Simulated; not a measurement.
# AlRh with Si on a Al site: spectral function in the small cell's zone

Wanted: the spectral function A(k,E) of AlRh with Si on a Al site along the parent's path.

Calculated with an electronic-structure code; DFT, r2SCAN, plane-wave PAW, default files, scalar-relativistic.

Most raw output is cut from this account.

### Step 1. The host crystal

The structure is cubic, space group Pm-3m (No. 221). Conventional cell: a = 2.977 Å, b = 2.977 Å, c = 2.977 Å, α = 90.00°, β = 90.00°, γ = 90.00°. Nearest to Rh lie 8 Al at 2.58 Å. Al has 8 Rh at 2.58 Å nearest. Farther neighbours are not listed.

Structure file:

```cif
data_structure
_symmetry_space_group_name_H-M 'Pm-3m'
_symmetry_Int_Tables_number 221
_cell_length_a 2.9773
_cell_length_b 2.9773
_cell_length_c 2.9773
_cell_angle_alpha 90.000
_cell_angle_beta 90.000
_cell_angle_gamma 90.000
_cell_volume 26.39
loop_
_atom_site_label
_atom_site_type_symbol
_atom_site_symmetry_multiplicity
_atom_site_Wyckoff_symbol
_atom_site_fract_x
_atom_site_fract_y
_atom_site_fract_z
_atom_site_occupancy
Rh1 Rh 1 b 0.50000 0.50000 0.50000 1
Al1 Al 1 a 0.00000 0.00000 0.00000 1
```

### Step 2. The host crystal

The perfect host is the reference for the supercell.

input.yaml reads:

```yaml
crystal:
  lattice:
    - [2.97732247, 0.0, 0.0]
    - [0.0, 2.97732247, 0.0]
    - [0.0, 0.0, 2.97732247]
  atoms:
    - { symbol: Rh, position: [0.5, 0.5, 0.5] }
    - { symbol: Al, position: [0.0, 0.0, 0.0] }
kpoints:
  mp_grid: { grid: [14, 14, 14] }
  band_path:
    path:
      - [[0.0, 0.0, 0.0], [0.0, 0.5, 0.0], [0.5, 0.5, 0.0], [0.0, 0.0, 0.0], [0.5, 0.5, 0.5], [0.0, 0.5, 0.0]]
      - [[0.5, 0.5, 0.5], [0.5, 0.5, 0.0]]
    npoints: 11
scf:
  occupations: { method: fermi_dirac, width: 0.05 }
  n_extra_bands: 12
hamiltonian:
  xc: r2scan
  pseudopotentials: { kind: paw }
output:
  forces: true
  stress: true
  dos:
    projected: true
    de: 0.05
    e_range: [-30, 12]
    nscf_kmesh: { grid: [18, 18, 18] }
  fatbands: true
```

Started as:

```sh
dft run input.yaml --threads 4 --pin off --max-ram 10240MiB --backend cpu --events-out ev --progress --plain --runs-dir out
```

Elapsed: 3.9 s, on 4 threads of AMD EPYC 7B13 (Zen 3), shared host; peak memory 0.5 GiB; 14 s of CPU time.

Numbers from this step:

```yaml
free_energy: -6958.0202 eV
energy_at_zero_smearing: -6958.0189 eV
smearing_term_ts: 0.002605 eV
fermi_energy: 17.05 eV
symmetry_operations: 48
pressure: 0.02014 GPa
zero_of_energy: Fermi level
share_of_occupied_states_in_no_projected_shell: 0.0105 of the occupied states in the window
dos_at_the_fermi_level: 0.4119 states/eV/cell
```

The electronic bands at the labelled points (eV, zero at the Fermi level; # counts the bands kept):

| point | #3 | #4 | #5 | #6 | #7 | #8 | #9 |
| --- | --- | --- | --- | --- | --- | --- | --- |
| Γ | -5.24 | -1.90 | -1.90 | -1.90 | 5.39 | 5.39 | 5.39 |
| 0.55 of the way | -4.83 | -2.89 | -2.89 | -1.78 | 1.44 | 7.59 | 7.59 |
| X | -4.48 | -3.47 | -3.47 | -1.69 | 0.30 | 6.84 | 10.44 |
| 0.45 of the way | -3.98 | -3.32 | -3.28 | -2.36 | 0.19 | 6.29 | 6.77 |
| M | -3.10 | -3.10 | -2.77 | -2.77 | -0.57 | 3.67 | 4.73 |
| 0.45 of the way | -4.23 | -3.48 | -2.80 | -2.61 | 1.70 | 4.07 | 8.46 |
| Γ | -5.24 | -1.90 | -1.90 | -1.90 | 5.39 | 5.39 | 5.39 |
| 0.45 of the way | -4.56 | -3.17 | -3.15 | -3.15 | 3.92 | 3.92 | 5.34 |
| R | -6.31 | -0.49 | -0.49 | 2.31 | 2.94 | 2.94 | 2.94 |
| 0.45 of the way | -5.29 | -2.97 | -2.80 | -0.59 | 0.52 | 5.59 | 6.90 |
| X | -4.48 | -3.47 | -3.47 | -1.69 | 0.30 | 6.84 | 10.44 |
| jump to R | -6.31 | -0.49 | -0.49 | 2.31 | 2.94 | 2.94 | 2.94 |
| 0.45 of the way | -5.55 | -2.82 | -0.53 | 0.68 | 0.68 | 3.56 | 3.62 |
| M | -3.10 | -3.10 | -2.77 | -2.77 | -0.57 | 3.67 | 4.73 |

Of the projections kept (Rh s, Rh d, Al s, Al p, not projected), the largest for each band there; the rest of the weight can lie on other orbitals:

| point | #3 | #4 | #5 | #6 | #7 | #8 | #9 |
| --- | --- | --- | --- | --- | --- | --- | --- |
| Γ | Rh d 0.98 | Rh d 1.00 | Rh d 1.00 | Rh d 1.00 | Al p 0.96 | Al p 0.96 | Al p 0.96 |
| X | Rh d 1.00 | Rh d 0.94 | Rh d 0.94 | Rh d 1.00 | Rh d 0.74 | not projected 1.00 | not projected 1.00 |
| M | Rh d 0.99 | Rh d 0.99 | Al p 0.96 | Al p 0.96 | Rh d 1.00 | Rh s 0.81 | Al s 0.71 |
| Γ | Rh d 0.98 | Rh d 1.00 | Rh d 1.00 | Rh d 1.00 | Al p 0.96 | Al p 0.96 | Al p 0.96 |
| R | Rh d 0.75 | Rh d 1.00 | Rh d 1.00 | Al s 0.99 | not projected 1.00 | not projected 1.00 | not projected 1.00 |
| X | Rh d 1.00 | Rh d 0.94 | Rh d 0.94 | Rh d 1.00 | Rh d 0.74 | not projected 1.00 | not projected 1.00 |

The DOS has structure finer than the step of the table below, so its rows give means over 1 eV, whole bins alone (the curve runs from -12.9 to 12.0 eV). Peaks (eV: height): total -7.4: 1.71, -5.0: 2.85, -3.4: 3.49, -2.7: 4.04; Rh 4d -5.0: 2.24, -3.4: 3.03, -2.7: 3.55, 0.4: 1.03; Al 3p -5.3: 0.707, 6.8: 0.467, 7.2: 0.557, 9.6: 0.428; Al 3s -7.4: 0.529, 4.3: 0.460; Rh 5s -5.3: 0.108, -2.8: 0.0827, 4.2: 0.369, 8.2: 0.181.

* holds the states left over by the projection beside any projected weight of its own. DOS against E, zero at the Fermi level; means over each step; values in states/eV/cell:

| E (eV) | total | Rh 4d | Al 3p | Al 3s | Rh 5s | Rh 5p* |
| --- | --- | --- | --- | --- | --- | --- |
| -12 | 6.7e-5 | 0 | 9.7e-7 | 2.4e-5 | 4.2e-5 | 0 |
| -11 | 0.0853 | 2.4e-4 | 0.0122 | 0.0289 | 0.0433 | 6.1e-4 |
| -10 | 0.193 | 0.00366 | 0.0550 | 0.0621 | 0.0691 | 0.00273 |
| -9 | 0.299 | 0.0203 | 0.108 | 0.0950 | 0.0699 | 0.00606 |
| -8 | 0.604 | 0.156 | 0.182 | 0.190 | 0.0632 | 0.0126 |
| -7 | 0.869 | 0.432 | 0.171 | 0.234 | 0.0189 | 0.0125 |
| -6 | 0.803 | 0.442 | 0.254 | 0.0600 | 0.0373 | 0.00915 |
| -5 | 2.19 | 1.63 | 0.440 | 0.0468 | 0.0517 | 0.0279 |
| -4 | 1.67 | 1.40 | 0.236 | 0.00578 | 0.0131 | 0.0207 |
| -3 | 3.03 | 2.65 | 0.276 | 0.0214 | 0.0459 | 0.0376 |
| -2 | 1.71 | 1.45 | 0.189 | 0.0146 | 0.0224 | 0.0348 |
| -1 | 0.375 | 0.245 | 0.0915 | 0.00731 | 0.0116 | 0.0197 |
| 0 | 0.656 | 0.421 | 0.179 | 0.0105 | 0.0260 | 0.0187 |
| 1 | 0.763 | 0.364 | 0.286 | 0.0457 | 0.0324 | 0.0352 |
| 2 | 0.448 | 0.134 | 0.216 | 0.0426 | 0.0105 | 0.0450 |
| 3 | 0.288 | 0.0488 | 0.136 | 0.0634 | 0.00367 | 0.0356 |
| 4 | 0.772 | 0.111 | 0.136 | 0.240 | 0.195 | 0.0903 |
| 5 | 0.977 | 0.129 | 0.294 | 0.304 | 0.131 | 0.119 |
| 6 | 0.916 | 0.0885 | 0.379 | 0.204 | 0.103 | 0.141 |
| 7 | 0.989 | 0.0858 | 0.463 | 0.0868 | 0.124 | 0.228 |
| 8 | 0.887 | 0.0557 | 0.377 | 0.0448 | 0.174 | 0.236 |
| 9 | 0.866 | 0.0310 | 0.287 | 0.0383 | 0.125 | 0.384 |
| 10 | 1.07 | 0.0258 | 0.330 | 0.0283 | 0.0772 | 0.608 |
| 11 | 0.640 | 0.0126 | 0.136 | 0.0122 | 0.0500 | 0.429 |

Recipe: projected DOS times atomic cross section and asymmetry factor (unpolarised light, 60° from the beam), occupied states only, Fermi edge at 20 K, a Lorentzian width of 0.2 eV growing by 0.03 eV per eV of binding energy, and a resolution of 0.3 eV. Curves are cut 10 eV under the photon energy, above any shell that the free atom's threshold puts out of reach, or at the lower edge of the window: 11.2 eV at 21.2 eV, 12.9 eV at 40.8 eV, 12.9 eV at 1253.6 eV, 12.9 eV at 1486.7 eV and 12.9 eV at 5414.7 eV. Matrix elements of the solid and inelastic losses aren't modelled, nor non-dipole terms, which matter above 3 keV.

How the area divides among the shells (%):

| shell | 21.2 eV | 40.8 eV | 1253.6 eV | 1486.7 eV | 5414.7 eV |
| --- | --- | --- | --- | --- | --- |
| Rh 5s | 0.0 | 0.0 | 0.8 | 0.9 | 4.6 |
| Rh 4d | 98.9 | 98.7 | 96.6 | 96.4 | 89.9 |
| Al 3s | 0.5 | 0.4 | 1.9 | 2.1 | 4.7 |

The DOS rests on a finite mesh, so a small value at the Fermi level is uncertain. At the Fermi level the DOS is 0.41 states/eV a cell, and on the broadened curves Rh 4d holds 63 % of the total there.

### Step 3. Relaxation

System of this step: Al7SiRh8. The cell holds 16 atoms: 8 Rh, 7 Al and 1 Si. Its edges and angles: a = 5.955 Å, b = 5.955 Å, c = 5.955 Å, α = 90.0°, β = 90.0°, γ = 90.0°. It derives from AlRh. How the cell was made: dopant; site: Al; dopant: Si. Nearest the centre at fractional (0.500, 0.000, 0.000): Si13 at 0.00 Å, Rh5 at 2.58 Å, Rh3 at 2.58 Å, Rh1 at 2.58 Å, Rh7 at 2.58 Å, Rh6 at 2.58 Å, Rh8 at 2.58 Å, Rh2 at 2.58 Å.

Atoms near a foreign or missing neighbour move off the ideal sites, so they are relaxed first.

input.yaml reads:

```yaml
crystal:
  lattice:
    - [5.95464494, 0.0, 0.0]
    - [0.0, 5.95464494, 0.0]
    - [0.0, 0.0, 5.95464494]
  atoms:
    - { symbol: Rh, position: [0.25, 0.25, 0.25] }
    - { symbol: Rh, position: [0.25, 0.25, 0.75] }
    - { symbol: Rh, position: [0.25, 0.75, 0.25] }
    - { symbol: Rh, position: [0.25, 0.75, 0.75] }
    - { symbol: Rh, position: [0.75, 0.25, 0.25] }
    - { symbol: Rh, position: [0.75, 0.25, 0.75] }
    - { symbol: Rh, position: [0.75, 0.75, 0.25] }
    - { symbol: Rh, position: [0.75, 0.75, 0.75] }
    - { symbol: Al, position: [0.0, 0.0, 0.0] }
    - { symbol: Al, position: [0.0, 0.0, 0.5] }
    - { symbol: Al, position: [0.0, 0.5, 0.0] }
    - { symbol: Al, position: [0.0, 0.5, 0.5] }
    - { symbol: Si, position: [0.5, 0.0, 0.0] }
    - { symbol: Al, position: [0.5, 0.0, 0.5] }
    - { symbol: Al, position: [0.5, 0.5, 0.0] }
    - { symbol: Al, position: [0.5, 0.5, 0.5] }
kpoints:
  mp_grid: { grid: [6, 6, 6] }
scf:
  occupations: { method: fermi_dirac, width: 0.05 }
  n_extra_bands: 18
hamiltonian:
  xc: r2scan
  pseudopotentials: { kind: paw }
output:
  forces: true
relax:
  f_tol: 0.04
  max_steps: 40
```

Elapsed: 23 s, on 4 threads; peak memory 1.5 GiB.

This run has no spin polarisation although its electron count is odd.

Relaxation path:

| step | energy less that of the first step (eV) | largest force component (eV/Å) |
| --- | --- | --- |
| 1 | 0.0000 | 0.3493 |
| 2 | -0.0768 | 0.0787 |
| 3 | -0.0808 | 0.0005 |

Forces are held to the 48 operations that the run works with; a distortion that breaks them can't arise in this run.

The atoms that moved most (Å):

| atom | dx | dy | dz | length |
| --- | --- | --- | --- | --- |
| Rh6 | -0.019 | -0.019 | 0.019 | 0.033 |
| Rh7 | -0.019 | 0.019 | -0.019 | 0.033 |
| Rh5 | -0.019 | -0.019 | -0.019 | 0.033 |
| Rh1 | 0.019 | -0.019 | -0.019 | 0.033 |
| Rh4 | 0.019 | 0.019 | 0.019 | 0.033 |
| Rh3 | 0.019 | 0.019 | -0.019 | 0.033 |
| Rh2 | 0.019 | -0.019 | 0.019 | 0.033 |
| Rh8 | -0.019 | 0.019 | 0.019 | 0.033 |

Numbers from this step:

```
free energy             : -55761.6291 eV
energy at zero smearing : -55761.6011 eV
smearing term TS        : 0.05607 eV
Fermi energy            : 17.32 eV
```

The relaxation ends 5.1 meV an atom lower, with a largest force component of 4.7e-4 eV/Å.

[end of part 1 of 2]

[Logs are printed without paths, hosts, clocks, repeated set-up lines and the standing remarks that a program may print on its own settings, such as how far it seeks lower states.]

[Hosts, paths, dates, database ids (printed as entryN), source tags and the programs' standing remarks are cut or masked in the printed files.]

[Maps of the electrostatic potential energy from the program leave out the sawtooth potential of an applied field or a dipole correction, so their vacuum need not be flat; work functions include it.]
